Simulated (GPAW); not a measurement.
## A GW run on SrMg2Sb2 (P-3m1) in GPAW, with inputs changed

Aim: change inputs of a GW run on SrMg2Sb2 (P-3m1) and see what moves.

Main program and level: GPAW 26.7.0; LDA and many-body steps on it, plane waves.

Most raw output is cut from this account.

## 1. Set-up

It takes space group P-3m1 (No. 164, trigonal). The conventional cell has a = 4.700 Å, b = 4.700 Å, c = 7.830 Å, α = 90.00°, β = 90.00°, γ = 120.00°. Sr has 6 Sb at 3.38 Å nearest. Nearest to Mg lie 4 Sb at 2.86 to 2.91 Å. Sb has 4 Mg at 2.86 to 2.91 Å and 3 Sr at 3.38 Å nearest. Farther neighbours are not listed.

As a file:

```
Sr Mg Sb
1.0
     4.70000    0.00000    0.00000
    -2.35000    4.07032    0.00000
     0.00000    0.00000    7.83000
Sr Mg Sb
1 2 2
Direct
  0.00000 0.00000 0.00000
  0.33333 0.66667 0.62860
  0.66667 0.33333 0.37140
  0.33333 0.66667 0.25710
  0.66667 0.33333 0.74290
```

The cell and positions come from the Crystallography Open Database and are kept as given unless a step says otherwise. Spin-orbit coupling is left out unless a step names it.

## 2. Base

This step: GPAW 26.7.0; G0W0 on LDA, plane waves, PAW.

Now the one-shot GW correction: screening in the RPA, then the self-energy of the levels asked for.

Contents of run.py:

```python
import json
import numpy as np
from gpaw.mpi import world
from gpaw.response.g0w0 import G0W0

gw = G0W0('full.gpw',
    filename='gw',
    kpts=[0, 2],
    bands=(28, 32),
    ecut=24,
    nbands=39,
    integrate_gamma='WS',
    ppa=True)
gw.calculate()
res = {mode: {k: v for k, v in r.items() if k != 'sigma_eskwn'}
       for mode, r in gw.all_results.items()}

if world.rank == 0:
    with open('result.json', 'w') as f:
        json.dump(res, f, default=lambda x: x.tolist())
```

On the command line:

```console
$ mpirun -n 4 gpaw python run.py
```

It took 8.6 s on 4 MPI ranks of Arm Neoverse V1, shared host; peak memory 1.5 GiB; 34 s of CPU time.

This step gave:

```yaml
g0w0_gap_on_the_points_computed: 1.947 eV
least_direct_g0w0_gap_on_the_computed_points: 2.604 eV
z_at_the_valence_top: 0.8101
z_at_the_conduction_bottom: 0.8136
starting_gap_on_the_mesh: 1.225 eV
k_of_the_valence_top: 0, 0, 0
k_of_the_conduction_bottom: 0.3333, 0, 0
```

The gap on the mesh goes from 1.22 eV to 1.95 eV, a correction of +0.72 eV.

## 3. Fit frequency of the plasmon pole

run.py: that of step 2 with these lines changed.

```diff
@@ -9,6 +9,7 @@
     bands=(28, 32),
-    ecut=24,
-    nbands=39,
+    ecut=32,
+    nbands=61,
     integrate_gamma='WS',
-    ppa=True)
+    ppa=True,
+    E0=5.0)
 gw.calculate()
```

On the command line:

```console
$ mpirun -n 4 gpaw python run.py
```

Run time: 13 s. Hardware: 4 MPI ranks; peak memory 1.5 GiB; 52 s of CPU time.

Numbers from this step:

- G0W0 gap on the points computed: 1.622 eV
- least direct G0W0 gap on the computed points: 2.065 eV
- Z at the valence top: 0.7630
- Z at the conduction bottom: 0.7680
- starting gap on the mesh: 1.225 eV
- k of the valence top: 0, 0, 0
- k of the conduction bottom: 0.3333, 0, 0

Against G0W0 in GPAW (3×3×2 mesh, 39 bands, screening to 24 eV, Godby-Needs plasmon pole), the gap moves by −0.325 eV.

## 4. Point outside the list

run.py: that of step 3 with these lines changed.

```diff
@@ -7,3 +7,3 @@
     filename='gw',
-    kpts=[0, 2],
+    kpts=[11],
     bands=(28, 32),
@@ -12,4 +12,3 @@
     integrate_gamma='WS',
-    ppa=True,
-    E0=5.0)
+    ppa=True)
 gw.calculate()
```

On the command line:

```console
$ mpirun -n 4 gpaw python run.py
```

Elapsed: 12 s, on 4 MPI ranks; peak memory 0.59 GiB.

The run stopped with an error after 12 s.

The program's words: IndexError: index 11 is out of bounds for axis 0 with size 6

The fault put into this input: point outside the list.

## 5. The runs together

Times are wall times on 4 MPI ranks of Arm Neoverse V1, shared host, good to a factor of about two.

```
                              run   mesh  bands  screening cutoff (eV)  DFT gap (eV)  gap on the mesh (eV)  direct (eV)   time
                             base  3×3×2     39                     24         1.225                 1.947        2.604  8.6 s
fit frequency of the plasmon pole  3×3×2     61                     32         1.225                 1.622        2.065   13 s
```

## 6. Summary of results

* base: 1.947 eV
* fit frequency of the plasmon pole: 1.622 eV
* known limits: not at the basis limit; no spin-orbit coupling; coarse k mesh

In words: Fit frequency of the plasmon pole: −0.325 eV against base (keys changed: ecut_chi, nbands and E0; the shift is their joint effect). Bands and cutoff are finite, so the gap is not at the basis limit. The miss can reach some tenths of an eV and take either sign; the mesh is an error of its own. These stock PAW sets were not made for GW. In the G0W0 runs levels were corrected at 2 k points alone, so a gap called «on the mesh» is the least over those, and an edge elsewhere would be missed. A denser mesh or path gives a starting gap of 0.94 eV: the GW mesh misses a band edge, so its gaps are not the fundamental one. The 3×3×2 mesh is coarse for this cell, which bears on the long-range parts of exchange and screening. The many-body steps are scalar-relativistic: spin-orbit coupling is not in them.

[Paths, hosts, dates, memory and timing lines, banners, echoed tables and standing remarks are left out of the program output.]

[Logs are printed without paths, hosts, clocks, repeated set-up lines and the standing remarks that a program may print on its own settings, such as how far it seeks lower states.]

[Runs of the session that timed out or met a known fault of the program may be left out.]

[Hosts, paths, dates, database ids (printed as entryN), source tags and the programs' standing remarks are cut or masked in the printed files.]
